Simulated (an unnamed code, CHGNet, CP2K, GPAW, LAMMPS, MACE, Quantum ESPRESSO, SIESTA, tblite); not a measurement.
**Free surface of ionic liquid ethylammonium methanesulfonate at 400 K (95 atoms): other programs against plane waves**

One geometry of free surface of ionic liquid ethylammonium methanesulfonate at 400 K (95 atoms) is solved by several programs and methods. How far do their forces lie from a plane-wave PBE run?

Results are calculated, not measured.

## Step 1: The structure

The cell holds 95 atoms (15 C, 5 N, 55 H, 5 S and 15 O), with edges of 8.96, 8.96 and 21.78 Å. Recipe: 5 ethylammonium, 5 methanesulfonate placed at random, at 1.24 g/cm³, as a film with 10 Å of vacuum; overlaps pushed apart, then 10 ps at 440 K with MMFF94 bonds, angles, torsions, charges and radii (Halgren, J. Comput. Chem. 17, 490 (1996)) in harmonic and 12-6 forms; charges of ions scaled by 0.8. Snapshot after 30 ps at 400 K and fixed volume.

## Step 2: The reference input

Quantum ESPRESSO 7.5: Kohn-Sham DFT, PBE, SSSP efficiency 1.3.0 pseudopotentials, plane waves. Its input, pw.in:

```
&control
  calculation = 'scf'
  pseudo_dir = './pseudo'
  outdir = './tmp'
  disk_io = 'none'
  tprnfor = .true.
/
&system
  ibrav = 0
  nat = 95
  ntyp = 5
  ecutwfc = 60
  ecutrho = 480
  nosym = .true.
  occupations = 'smearing'
  smearing = 'fd'
  degauss = 0.003675
/
&electrons
  conv_thr = 4.8e-07
  electron_maxstep = 100
  mixing_beta = 0.4
  mixing_mode = 'local-TF'
  diagonalization = 'david'
/
ATOMIC_SPECIES
C 12.011 C.upf
N 14.007 N.upf
H 1.008 H.upf
S 32.060 S.upf
O 15.999 O.upf
CELL_PARAMETERS angstrom
8.96413 0.00000 0.00000
0.00000 8.96413 0.00000
0.00000 0.00000 21.78341
ATOMIC_POSITIONS crystal
C 0.93529 0.00427 0.88490
C 0.81493 0.98161 0.93389
N 0.86473 0.04589 0.99337
H 0.03021 0.94622 0.90124
[... 89 atom lines left out ...]
H 0.88112 0.80614 0.40655
H 0.75232 0.95321 0.41334
K_POINTS gamma
```

```console
$ OMP_NUM_THREADS=1 mpirun -np 4 pw.x -in pw.in > output.txt
```

Run time: 4.5 min. Hardware: 4 MPI ranks of Arm Neoverse V2, shared host; peak memory 4.3 GiB; 18 min of CPU time.

It converged with an r.m.s. force component of 1.2 eV/Å.

Its highest filled and lowest empty levels lie 4.43 eV apart on its k-points.

## Step 3: What was run beside it

- CHGNet: machine-learned potential, published weights.
- GPAW 26.7.0: PAW with atomic orbitals (LCAO), plane waves or a real-space grid of spacing h.
- MACE: machine-learned potential, published weights.
- Quantum ESPRESSO 7.5: plane waves; labels (QE) give functional, pseudopotential set and cutoffs of waves/density.
- SIESTA 5.4.2: numerical atomic orbitals, whose automatically made sets are far from complete, with PseudoDojo norm-conserving potentials that we converted to its format (checked against plane waves on the same files for H, C, O, Si, Ge and Ca alone); labels give functional, basis size, energy shift and mesh cutoff.
- tblite 0.8.0: extended tight binding, driven from Python.

All use the same cell and atoms, and the electronic-structure runs the same k-mesh.

## Step 4: All runs compared

Differences are against the reference: forces as r.m.s. over components, share as that over the reference's r.m.s. force, slope as the fitted ratio of a run's forces to the reference's.

| run | Δ force, r.m.s. (meV/Å) | share (%) | slope | Δ gap (eV) | cores | CPU time | memory (GiB) |
| --- | --- | --- | --- | --- | --- | --- | --- |
| reference | - | - | - | - | 4 | 18 min | 4.3 |
| CHGNet 0.3.0 potential | 195 | 16.1 | 0.894 | - | 1 | - | - |
| CHGNet r2SCAN potential | 358 | 29.6 | 0.767 | - | 1 | - | - |
| GPAW LDA, LCAO dzp, h 0.18 Å | 537 | 44.4 | 1.211 | 0.574 | 1 | - | - |
| GPAW PBE, LCAO dzp, h 0.18 Å | 537 | 44.4 | 1.254 | 0.719 | 1 | - | - |
| GPAW PBE, LCAO sz(dzp), h 0.18 Å (coarse) | 3868 | 320 | 2.519 | -0.292 | 1 | - | - |
| GPAW PBE, LCAO szp(dzp), h 0.18 Å (coarse) | 1487 | 123 | 1.309 | 0.0729 | 1 | - | - |
| MACE MP-0b2 small potential | 136 | 11.3 | 0.931 | - | 1 | - | - |
| QE PBE+D3(BJ), sssp-1.3.0-efficiency, 60/480 Ry | 10.6 | 0.872 | 0.999 | 0 | 4 | 17 min | 4.3 |
| SIESTA PBE, DZP, shift 0.01 Ry, mesh 500 Ry | 408 | 33.7 | 1.169 | 0.821 | 2 | - | - |
| SIESTA PBE, DZP, shift 0.02 Ry, mesh 500 Ry | 362 | 29.9 | 1.118 | 0.955 | 2 | - | - |
| tblite GFN1-xTB | 238 | 19.7 | 0.899 | - | 1 | - | - |
| tblite GFN2-xTB | 325 | 26.9 | 0.819 | - | 1 | - | - |

Rows marked coarse were listed beforehand as settings not expected to be converged; some can still land near the reference.

Runs without a result: CP2K PBE, TZV2P-UZH, 600/50 Ry, OT DIIS (not converged).

CPU time is summed over cores on shared hosts, so it is rough.

## Step 5: Findings

Forces lie from 0.87 % (QE PBE+D3(BJ), sssp-1.3.0-efficiency, 60/480 Ry) to 320 % (GPAW PBE, LCAO sz(dzp), h 0.18 Å, coarse) of the reference's r.m.s. force of 1.2 eV/Å away from it. The PBE runs in local orbitals, coarse settings apart, differ by 30 % (SIESTA PBE, DZP, shift 0.02 Ry, mesh 500 Ry) to 44 % (GPAW PBE, LCAO dzp, h 0.18 Å); basis, grid and potentials can all enter. Tight binding differs by 20 % (tblite GFN1-xTB) to 27 % (tblite GFN2-xTB); it is another model, with fitted parameters of its own, and the xTB methods hold dispersion. Machine-learned potentials differ by 11 % (MACE MP-0b2 small potential) to 30 % (CHGNet r2SCAN potential); they were trained on other programs' data, some at another functional.

In the reference's own program, potentials and cutoffs, a change of model alone moves forces by 0.87 % (QE PBE+D3(BJ), sssp-1.3.0-efficiency, 60/480 Ry). Other rows with another functional or a dispersion term differ by 44 % (GPAW LDA, LCAO dzp, h 0.18 Å), which mixes the change of model with differences of basis and potentials. Runs with settings chosen to be coarse differ by 123 % (GPAW PBE, LCAO szp(dzp), h 0.18 Å) to 320 % (GPAW PBE, LCAO sz(dzp), h 0.18 Å), their programs' other errors included. GPAW PBE, LCAO dzp, h 0.18 Å stiffens the forces by a factor of 1.25 while following their directions (correlation 0.960). Gaps at PBE, coarse settings apart, lie +0.72 to +0.95 eV from the reference's.

**Limits.** Periodic xTB results under one method name differ between programs and library versions. With short bonds to hydrogen, sets of potentials differ among themselves by several per cent in forces even at converged cutoffs, so the reference isn't exact here either. Machine-learned potentials mimic data converged in k, so the reference's own k-point error enters their differences. The network of contacts between molecules at the start is that of the classical potential that made the cell, and needn't be the one that DFT or experiment would give. The reference's PBE has no dispersion term, which matters for the binding between molecules or layers. The electronic-structure runs sample only Γ, in a cell whose shortest periodic width is 9 Å. The slab repeats along its normal with no dipole correction. Where levels are smeared, the DFT runs use Fermi–Dirac occupations at 580 K (0.05 eV), and energies are free energies. The reference's cutoffs and mesh weren't converged further here.

[Logs are printed without paths, hosts, clocks, repeated set-up lines and the standing remarks that a program may print on its own settings, such as how far it seeks lower states.]

[Hosts, paths, dates, database ids (printed as entryN), source tags and the programs' standing remarks are cut or masked in the printed files.]

[Cells were taken only where this reference lay near another plane-wave run.]

[The MMFF94 radii named for the starting cell were scaled by 0.96; in molecules described by MMFF94, hydrogen bound to N, O or S took a small fixed 12-6 site in their place.]
